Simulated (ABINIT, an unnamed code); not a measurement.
# A GW chain in ABINIT: GeS2 (P4_2/nmc), part 2 of 3

Wanted: ground state, empty states, screening and self-energy for GeS2 (P4_2/nmc).

ABINIT 10.8.3; LDA and many-body steps on it, plane waves. Known limits of the many-body steps: not at the basis limit; no spin-orbit coupling; coarse k mesh.

So far. Step 2 (Ground state): The gap is indirect, with the least direct gap 0.25 eV higher.

**3. Bands along the symmetry lines**

Level of this step: DFT, LDA, plane waves, norm-conserving pseudopotentials (ABINIT).

The cheap functional maps the bands first; the places of the edges decide which points the dearer methods must see.

run.abi

```
acell 3*1.0 Angstrom
rprim 
  3.487349550000 0.000000000000 0.000000000000
  0.000000000000 3.487349550000 0.000000000000
  0.000000000000 0.000000000000 11.380426210000
ntypat 2
znucl 32 16
natom 6
typat 1 1 2 2 2 2
xred 
  0.000000000000 0.000000000000 0.500000000000
  0.500000000000 0.500000000000 -0.000000000000
  0.000000000000 0.500000000000 0.876543660000
  0.000000000000 0.500000000000 0.376543660000
  0.500000000000 0.000000000000 0.623456340000
  0.500000000000 0.000000000000 0.123456340000
pp_dirpath "pseudos"
pseudos "Ge.upf, S.upf"
ecut 56
iscf -2
irdden 1
kptopt 0
nkpt 75
kpt 
  0.00000000 0.00000000 0.00000000
  0.00000000 0.06250000 0.00000000
  0.00000000 0.12500000 0.00000000
  0.00000000 0.18750000 0.00000000
  0.00000000 0.25000000 0.00000000
  0.00000000 0.31250000 0.00000000
  0.00000000 0.37500000 0.00000000
  0.00000000 0.43750000 0.00000000
  0.00000000 0.50000000 0.00000000
  0.06250000 0.50000000 0.00000000
  0.12500000 0.50000000 0.00000000
  0.18750000 0.50000000 0.00000000
  0.25000000 0.50000000 0.00000000
  0.31250000 0.50000000 0.00000000
  0.37500000 0.50000000 0.00000000
  0.43750000 0.50000000 0.00000000
  0.50000000 0.50000000 0.00000000
  0.43750000 0.43750000 0.00000000
  0.37500000 0.37500000 0.00000000
  0.31250000 0.31250000 0.00000000
  0.25000000 0.25000000 0.00000000
  0.18750000 0.18750000 0.00000000
  0.12500000 0.12500000 0.00000000
  0.06250000 0.06250000 0.00000000
  0.00000000 0.00000000 0.00000000
  0.00000000 0.00000000 0.06250000
  0.00000000 0.00000000 0.12500000
  0.00000000 0.00000000 0.18750000
  0.00000000 0.00000000 0.25000000
  0.00000000 0.00000000 0.31250000
  0.00000000 0.00000000 0.37500000
  0.00000000 0.00000000 0.43750000
  0.00000000 0.00000000 0.50000000
  0.00000000 0.06250000 0.50000000
  0.00000000 0.12500000 0.50000000
  0.00000000 0.18750000 0.50000000
  0.00000000 0.25000000 0.50000000
  0.00000000 0.31250000 0.50000000
  0.00000000 0.37500000 0.50000000
  0.00000000 0.43750000 0.50000000
  0.00000000 0.50000000 0.50000000
  0.06250000 0.50000000 0.50000000
  0.12500000 0.50000000 0.50000000
  0.18750000 0.50000000 0.50000000
  0.25000000 0.50000000 0.50000000
  0.31250000 0.50000000 0.50000000
  0.37500000 0.50000000 0.50000000
  0.43750000 0.50000000 0.50000000
  0.50000000 0.50000000 0.50000000
  0.43750000 0.43750000 0.50000000
  0.37500000 0.37500000 0.50000000
  0.31250000 0.31250000 0.50000000
  0.25000000 0.25000000 0.50000000
  0.18750000 0.18750000 0.50000000
  0.12500000 0.12500000 0.50000000
  0.06250000 0.06250000 0.50000000
  0.00000000 0.00000000 0.50000000
  0.00000000 0.50000000 0.00000000
  0.00000000 0.50000000 0.06250000
  0.00000000 0.50000000 0.12500000
  0.00000000 0.50000000 0.18750000
  0.00000000 0.50000000 0.25000000
  0.00000000 0.50000000 0.31250000
  0.00000000 0.50000000 0.37500000
  0.00000000 0.50000000 0.43750000
  0.00000000 0.50000000 0.50000000
  0.50000000 0.50000000 0.00000000
  0.50000000 0.50000000 0.06250000
  0.50000000 0.50000000 0.12500000
  0.50000000 0.50000000 0.18750000
  0.50000000 0.50000000 0.25000000
  0.50000000 0.50000000 0.31250000
  0.50000000 0.50000000 0.37500000
  0.50000000 0.50000000 0.43750000
  0.50000000 0.50000000 0.50000000
istwfk *1
nband 41
nbdbuf 2
tolwfr 1e-08
nstep 40
prtwf 0
prtvol 0
indata_prefix "in"
outdata_prefix "out"
tmpdata_prefix "tmp"
```

Command:

```
> OMP_NUM_THREADS=1 mpirun -n 4 abinit run.abi > log
```

Numbers of over 12 decimals in the logs are rounded to 6 here.

The log of the run:

```text
.Version 10.8.3 of ABINIT. v10.8.2 released Aug 2026.

 Symmetries : space group P4_2/n m c (#137); Bravais tP (primitive tetrag.)
[... echo of the input left out ...]
== DATASET  1 ==================================================================
-   mpi_nproc: 4, omp_nthreads: 1 (-1 if OMP is not activated)

--- !DatasetInfo
iteration_state: {dtset: 1, }
dimensions: {natom: 6, nkpt: 75, mband: 41, nsppol: 1, nspinor: 1, nspden: 1, mpw: 18784, }
cutoff_energies: {ecut:  56.0, pawecutdg:  -1.0, }
electrons: {nelect:   6.80000000E+01, charge:   0.00000000E+00, occopt:   1.00000000E+00, tsmear:   1.00000000E-02, }

 Real(R)+Recip(G) space primitive vectors, cartesian coordinates (Bohr,Bohr^-1):
 R(1)=  6.5901356  0.0000000  0.0000000  G(1)=  0.1517419  0.0000000  0.0000000
 R(2)=  0.0000000  6.5901356  0.0000000  G(2)=  0.0000000  0.1517419  0.0000000
 R(3)=  0.0000000  0.0000000 21.5058887  G(3)=  0.0000000  0.0000000  0.0464989
 Unit cell volume ucvol=  9.3399831E+02 bohr^3
 Angles (23,13,12)=  9.00000000E+01  9.00000000E+01  9.00000000E+01 degrees

 getcut: wavevector=  0.0000  0.0000  0.0000  ngfft=  48  48 150
         ecut(hartree)=     56.000   => boxcut(ratio)=   2.07050

--- Pseudopotential description ------------------------------------------------
- Ge Generated using ONCVPSP code by D. R. Hamann
- 32.00000  22.00000  201201                  znucl, zion, pspdat
12 -1012 2 -1 1524                            pspcod,pspxc,lmax,lloc,mmax
     nproj     2     2     2
  pspatm : epsatm=   22.63792625
         --- l  ekb(1:nproj) -->
             0    4.429320   -1.757666
             1   -6.573850   -1.733216
             2  -11.359188   -4.036445
 pspatm: atomic psp has been read  and splines computed

- S Generated using ONCVPSP code by D. R. Hamann
- 16.00000   6.00000  180309                  znucl, zion, pspdat
12 -1012 2 -1 1132                            pspcod,pspxc,lmax,lloc,mmax
     nproj     2     2     2
  pspatm : epsatm=    8.64647033
         --- l  ekb(1:nproj) -->
[...]
pspatm: atomic psp has been read  and splines computed

--------------------------------------------------------------------------------

================================================================================
 prteigrs : about to open file out_EIG
 Non-SCF case, kpt    1 (  0.00000  0.00000  0.00000), residuals and eigenvalues=
  6.04E-09  6.69E-09  6.48E-09  1.24E-09  2.91E-09  8.69E-09  2.00E-09  4.32E-09
  4.72E-09  6.51E-09  1.96E-09  3.22E-09  2.50E-09  2.78E-09  2.21E-09  4.39E-09
  4.37E-09  3.20E-09  8.60E-09  4.69E-09  8.85E-09  3.74E-09  3.03E-09  3.43E-09
[...]
3.02E-07
 -5.8845E+00 -5.8845E+00 -3.9608E+00 -3.9608E+00 -3.9601E+00 -3.9601E+00
 -3.9601E+00 -3.9601E+00 -8.0947E-01 -8.0946E-01 -8.0910E-01 -8.0910E-01
 -8.0910E-01 -8.0910E-01 -8.0845E-01 -8.0844E-01 -8.0649E-01 -8.0648E-01
[...]
-7.6547E-02 -7.6547E-02 -2.8772E-03 -2.8772E-03 -2.8772E-03 -2.8772E-03
  9.4911E-03  9.4911E-03  5.0988E-02  5.0988E-02  1.8961E-01  1.8961E-01
  2.3167E-01  2.3167E-01  2.3167E-01  2.3167E-01  3.3519E-01

--- !ResultsGS
iteration_state: {dtset: 1, }
comment   : Summary of ground state results
lattice_vectors:
- [  6.5901356,   0.0000000,   0.0000000, ]
- [  0.0000000,   6.5901356,   0.0000000, ]
- [  0.0000000,   0.0000000,  21.5058887, ]
lattice_lengths: [   6.59014,    6.59014,   21.50589, ]
lattice_angles: [ 90.000,  90.000,  90.000, ] # degrees, (23, 13, 12)
lattice_volume:   9.3399831E+02
convergence: {deltae:  0.000E+00, res2:  0.000E+00, residm:  9.994E-09, diffor:  0.000E+00, }
etotal    :  -6.03196553E+02
entropy   :   0.00000000E+00
fermie    :   1.19146834E-01
cartesian_stress_tensor: null
pressure_GPa: null
xred      :
- [  0.0000E+00,   0.0000E+00,   5.0000E-01, Ge]
- [  5.0000E-01,   5.0000E-01,   0.0000E+00, Ge]
- [  0.0000E+00,   5.0000E-01,   8.7654E-01,  S]
- [  0.0000E+00,   5.0000E-01,   3.7654E-01,  S]
- [  5.0000E-01,   0.0000E+00,   6.2346E-01,  S]
- [  5.0000E-01,   0.0000E+00,   1.2346E-01,  S]
cartesian_forces: null
force_length_stats: {min: null, max: null, mean: null, }

 Integrated electronic density in atomic spheres:
 ------------------------------------------------
 Atom  Sphere_radius  Integrated_density
[...]
================================================================================

 ----iterations are completed or convergence reached----

 Mean square residual over all n,k,spin=   52.501E-10; max=  99.941E-10
 reduced coordinates (array xred) for    6 atoms
[...]
0.500000000000      0.000000000000      0.623456340000
       0.500000000000      0.000000000000      0.123456340000

 cartesian coordinates (angstrom) at end:
    1      0.000000     0.000000     5.690213
    2      1.743675     1.743675     0.000000
    3      0.000000     1.743675     9.975440
    4      0.000000     1.743675     4.285227
    5      1.743675     0.000000     7.095199
    6      1.743675     0.000000     1.404986
 length scales=  1.889726125908  1.889726125908  1.889726125908 bohr
              =  1.000000000000  1.000000000000  1.000000000000 angstroms
 prteigrs : about to open file out_EIG
 Eigenvalues (hartree) for nkpt=  75  k points:
 kpt#   1, nband= 41, wtk=  1.00000, kpt=  0.0000  0.0000  0.0000 (reduced coord)
[...]
kpt#   2, nband= 41, wtk=  1.00000, kpt=  0.0000  0.0625  0.0000 (reduced coord)
[...]
kpt#   3, nband= 41, wtk=  1.00000, kpt=  0.0000  0.1250  0.0000 (reduced coord)
[...]
kpt#  74, nband= 41, wtk=  1.00000, kpt=  0.5000  0.5000  0.4375 (reduced coord)
[...]
0.33584
 kpt#  75, nband= 41, wtk=  1.00000, kpt=  0.5000  0.5000  0.5000 (reduced coord)
[...]
-0.07655   -0.07655   -0.00288   -0.00288   -0.00288   -0.00288    0.00949    0.00949
   0.05099    0.05099    0.18961    0.18961    0.23167    0.23167    0.23167    0.23167
   0.33519

== END DATASET(S) ==============================================================
================================================================================

 -outvars: echo values of variables after computation  --------
            nband          41
             nkpt          75
          spgroup         137
 [... the other variables as echoed above ...]

 Calculation completed.
```

This step gave:

```yaml
gap: 0.8795 eV
k_of_the_valence_top: 0, 0.4375, 0.5
k_of_the_conduction_bottom: 0, 0, 0
least_direct_gap: 1.150 eV
```

The gap is 0.879 eV, −0.017 eV from the run before at this level.

The electronic bands at the labelled points (eV, zero at the top of the highest filled band):

```
    point  band 31  band 32  band 33  band 34  band 35  band 36  band 37  band 38
        Γ    -0.59    -0.59    -0.27    -0.27     0.88     1.66     1.88     1.94
  halfway    -1.49    -1.39    -0.36    -0.12     1.54     1.80     3.93     4.10
        X    -1.79    -1.79    -0.02    -0.02     1.46     1.46     4.22     4.22
  halfway    -2.11    -2.11    -1.22    -1.22     2.27     2.27     3.66     3.66
        M    -3.03    -3.03    -1.83    -1.83     1.81     1.81     2.52     2.52
  halfway    -2.03    -1.50    -1.31    -0.81     2.39     3.24     3.86     4.08
        Γ    -0.59    -0.59    -0.27    -0.27     0.88     1.66     1.88     1.94
  halfway    -0.57    -0.57    -0.30    -0.30     1.10     1.70     1.78     1.89
        Z    -0.53    -0.53    -0.33    -0.33     1.50     1.50     1.79     1.79
  halfway    -1.94    -0.96    -0.33    -0.14     1.32     1.90     3.93     4.18
        R    -2.07    -2.07    -0.02    -0.02     1.60     1.60     4.30     4.30
  halfway    -2.19    -2.19    -1.19    -1.19     2.17     2.17     3.59     3.59
        A    -3.00    -3.00    -1.87    -1.87     1.90     1.90     3.04     3.04
  halfway    -1.78    -1.78    -1.00    -1.00     2.79     2.79     4.08     4.08
        Z    -0.53    -0.53    -0.33    -0.33     1.50     1.50     1.79     1.79
jump to X    -1.79    -1.79    -0.02    -0.02     1.46     1.46     4.22     4.22
  halfway    -1.92    -1.92    -0.02    -0.02     1.53     1.53     4.26     4.26
        R    -2.07    -2.07    -0.02    -0.02     1.60     1.60     4.30     4.30
jump to M    -3.03    -3.03    -1.83    -1.83     1.81     1.81     2.52     2.52
  halfway    -3.01    -3.01    -1.85    -1.85     1.86     1.86     2.66     2.66
        A    -3.00    -3.00    -1.87    -1.87     1.90     1.90     3.04     3.04
```

**4. Empty states on the mesh, 4×4×1 mesh, 312 bands**

The sums over transitions need many empty states on a uniform mesh; this step solves for them.

run.abi

```
acell 3*1.0 Angstrom
rprim 
  3.487349550000 0.000000000000 0.000000000000
  0.000000000000 3.487349550000 0.000000000000
  0.000000000000 0.000000000000 11.380426210000
ntypat 2
znucl 32 16
natom 6
typat 1 1 2 2 2 2
xred 
  0.000000000000 0.000000000000 0.500000000000
  0.500000000000 0.500000000000 -0.000000000000
  0.000000000000 0.500000000000 0.876543660000
  0.000000000000 0.500000000000 0.376543660000
  0.500000000000 0.000000000000 0.623456340000
  0.500000000000 0.000000000000 0.123456340000
pp_dirpath "pseudos"
pseudos "Ge.upf, S.upf"
ecut 56
ngkpt 4 4 1
nshiftk 1
shiftk 0 0 0
kptopt 1
chksymbreak 0
iscf -2
irdden 1
istwfk *1
nband 312
nbdbuf 28
tolwfr 1e-09
nstep 60
prtvol 0
indata_prefix "in"
outdata_prefix "out"
tmpdata_prefix "tmp"
```

The log of the run:

```text
.Version 10.8.3 of ABINIT. v10.8.2 released Aug 2026.

 Symmetries : space group P4_2/n m c (#137); Bravais tP (primitive tetrag.)
[... echo of the input left out ...]
== DATASET  1 ==================================================================
-   mpi_nproc: 4, omp_nthreads: 1 (-1 if OMP is not activated)

--- !DatasetInfo
iteration_state: {dtset: 1, }
dimensions: {natom: 6, nkpt: 6, mband: 312, nsppol: 1, nspinor: 1, nspden: 1, mpw: 18784, }
cutoff_energies: {ecut:  56.0, pawecutdg:  -1.0, }
electrons: {nelect:   6.80000000E+01, charge:   0.00000000E+00, occopt:   1.00000000E+00, tsmear:   1.00000000E-02, }

 Real(R)+Recip(G) space primitive vectors, cartesian coordinates (Bohr,Bohr^-1):
 R(1)=  6.5901356  0.0000000  0.0000000  G(1)=  0.1517419  0.0000000  0.0000000
 R(2)=  0.0000000  6.5901356  0.0000000  G(2)=  0.0000000  0.1517419  0.0000000
 R(3)=  0.0000000  0.0000000 21.5058887  G(3)=  0.0000000  0.0000000  0.0464989
 Unit cell volume ucvol=  9.3399831E+02 bohr^3
 Angles (23,13,12)=  9.00000000E+01  9.00000000E+01  9.00000000E+01 degrees

 getcut: wavevector=  0.0000  0.0000  0.0000  ngfft=  48  48 150
         ecut(hartree)=     56.000   => boxcut(ratio)=   2.07050

--- Pseudopotential description ------------------------------------------------
- Ge Generated using ONCVPSP code by D. R. Hamann
- 32.00000  22.00000  201201                  znucl, zion, pspdat
12 -1012 2 -1 1524                            pspcod,pspxc,lmax,lloc,mmax
     nproj     2     2     2
  pspatm : epsatm=   22.63792625
         --- l  ekb(1:nproj) -->
             0    4.429320   -1.757666
             1   -6.573850   -1.733216
             2  -11.359188   -4.036445
 pspatm: atomic psp has been read  and splines computed

- S Generated using ONCVPSP code by D. R. Hamann
- 16.00000   6.00000  180309                  znucl, zion, pspdat
12 -1012 2 -1 1132                            pspcod,pspxc,lmax,lloc,mmax
     nproj     2     2     2
  pspatm : epsatm=    8.64647033
         --- l  ekb(1:nproj) -->
[...]
pspatm: atomic psp has been read  and splines computed

--------------------------------------------------------------------------------

================================================================================
 prteigrs : about to open file out_EIG
 Non-SCF case, kpt    1 (  0.00000  0.00000  0.00000), residuals and eigenvalues=
  3.69E-10  3.41E-10  4.76E-10  3.99E-10  4.51E-10  4.17E-10  4.64E-10  4.22E-10
  4.90E-11  5.41E-11  1.51E-10  7.87E-10  4.30E-11  3.74E-11  3.66E-11  4.19E-11
  3.79E-11  4.53E-11  4.34E-10  2.42E-10  3.32E-10  4.77E-10  3.92E-10  6.01E-10
[...]
-5.8845E+00 -5.8845E+00 -3.9608E+00 -3.9608E+00 -3.9601E+00 -3.9601E+00
 -3.9601E+00 -3.9601E+00 -8.0947E-01 -8.0946E-01 -8.0910E-01 -8.0910E-01
 -8.0910E-01 -8.0910E-01 -8.0845E-01 -8.0844E-01 -8.0649E-01 -8.0648E-01
[...]
3.1603E+00  3.1659E+00  3.1805E+00  3.1806E+00  3.1914E+00  3.1918E+00
  3.2090E+00  3.2231E+00  3.2244E+00  3.2267E+00  3.2297E+00  3.2337E+00
 prteigrs : prtvol=0 or 1, do not print more k-points.

--- !ResultsGS
iteration_state: {dtset: 1, }
comment   : Summary of ground state results
lattice_vectors:
- [  6.5901356,   0.0000000,   0.0000000, ]
- [  0.0000000,   6.5901356,   0.0000000, ]
- [  0.0000000,   0.0000000,  21.5058887, ]
lattice_lengths: [   6.59014,    6.59014,   21.50589, ]
lattice_angles: [ 90.000,  90.000,  90.000, ] # degrees, (23, 13, 12)
lattice_volume:   9.3399831E+02
convergence: {deltae:  0.000E+00, res2:  0.000E+00, residm:  9.983E-10, diffor:  0.000E+00, }
etotal    :  -6.03196553E+02
entropy   :   0.00000000E+00
fermie    :   1.19146834E-01
cartesian_stress_tensor: null
pressure_GPa: null
xred      :
- [  0.0000E+00,   0.0000E+00,   5.0000E-01, Ge]
- [  5.0000E-01,   5.0000E-01,   0.0000E+00, Ge]
- [  0.0000E+00,   5.0000E-01,   8.7654E-01,  S]
- [  0.0000E+00,   5.0000E-01,   3.7654E-01,  S]
- [  5.0000E-01,   0.0000E+00,   6.2346E-01,  S]
- [  5.0000E-01,   0.0000E+00,   1.2346E-01,  S]
cartesian_forces: null
force_length_stats: {min: null, max: null, mean: null, }

 Integrated electronic density in atomic spheres:
 ------------------------------------------------
 Atom  Sphere_radius  Integrated_density
[...]
================================================================================

 ----iterations are completed or convergence reached----

 Mean square residual over all n,k,spin=   46.590E-11; max=  99.832E-11
 reduced coordinates (array xred) for    6 atoms
[...]
0.500000000000      0.000000000000      0.623456340000
       0.500000000000      0.000000000000      0.123456340000

 cartesian coordinates (angstrom) at end:
    1      0.000000     0.000000     5.690213
    2      1.743675     1.743675     0.000000
    3      0.000000     1.743675     9.975440
    4      0.000000     1.743675     4.285227
    5      1.743675     0.000000     7.095199
    6      1.743675     0.000000     1.404986
 length scales=  1.889726125908  1.889726125908  1.889726125908 bohr
              =  1.000000000000  1.000000000000  1.000000000000 angstroms
 prteigrs : about to open file out_EIG
 Eigenvalues (hartree) for nkpt=   6  k points:
 kpt#   1, nband=312, wtk=  0.06250, kpt=  0.0000  0.0000  0.0000 (reduced coord)
[...]
3.11766    3.11766    3.11839    3.12317    3.16028    3.16590    3.18046    3.18062
   3.19138    3.19180    3.20896    3.22306    3.22442    3.22670    3.22969    3.23368
 prteigrs : prtvol=0 or 1, do not print more k-points.

== END DATASET(S) ==============================================================
================================================================================

 -outvars: echo values of variables after computation  --------
            nband         312
             nkpt           6
          spgroup         137
 [... the other variables as echoed above ...]

 Calculation completed.
```

Numbers from this step:

| Quantity | Value |
| --- | --- |
| gap | 0.8966 eV |
| k of the valence top | 0.5, 0, 0 |
| k of the conduction bottom | 0, 0, 0 |
| least direct gap | 1.150 eV |
| k points computed | 6 |
| lowest point of the top converged band, above the valence top | 77.1429 eV |

On this mesh the gap is 0.897 eV.

(Part 2 of 3 ends here.)

[Paths, hosts, dates, memory and timing lines, banners, echoed tables and standing remarks are left out of the program output.]

[Logs are printed without paths, hosts, clocks, repeated set-up lines and the standing remarks that a program may print on its own settings, such as how far it seeks lower states.]

[Runs of the session that timed out or met a known fault of the program may be left out.]

[Hosts, paths, dates, database ids (printed as entryN), source tags and the programs' standing remarks are cut or masked in the printed files.]

[G0W0 gaps are taken among the corrected bands and points alone; a level outside them can change the order at an edge.]

[Where the unnamed code stands beside ABINIT at settings called matched, ABINIT's density can come from a denser mesh and the files from another edition; pairs whose starting gaps differed by over 0.03 eV were left out, so agreement reads better than it is.]
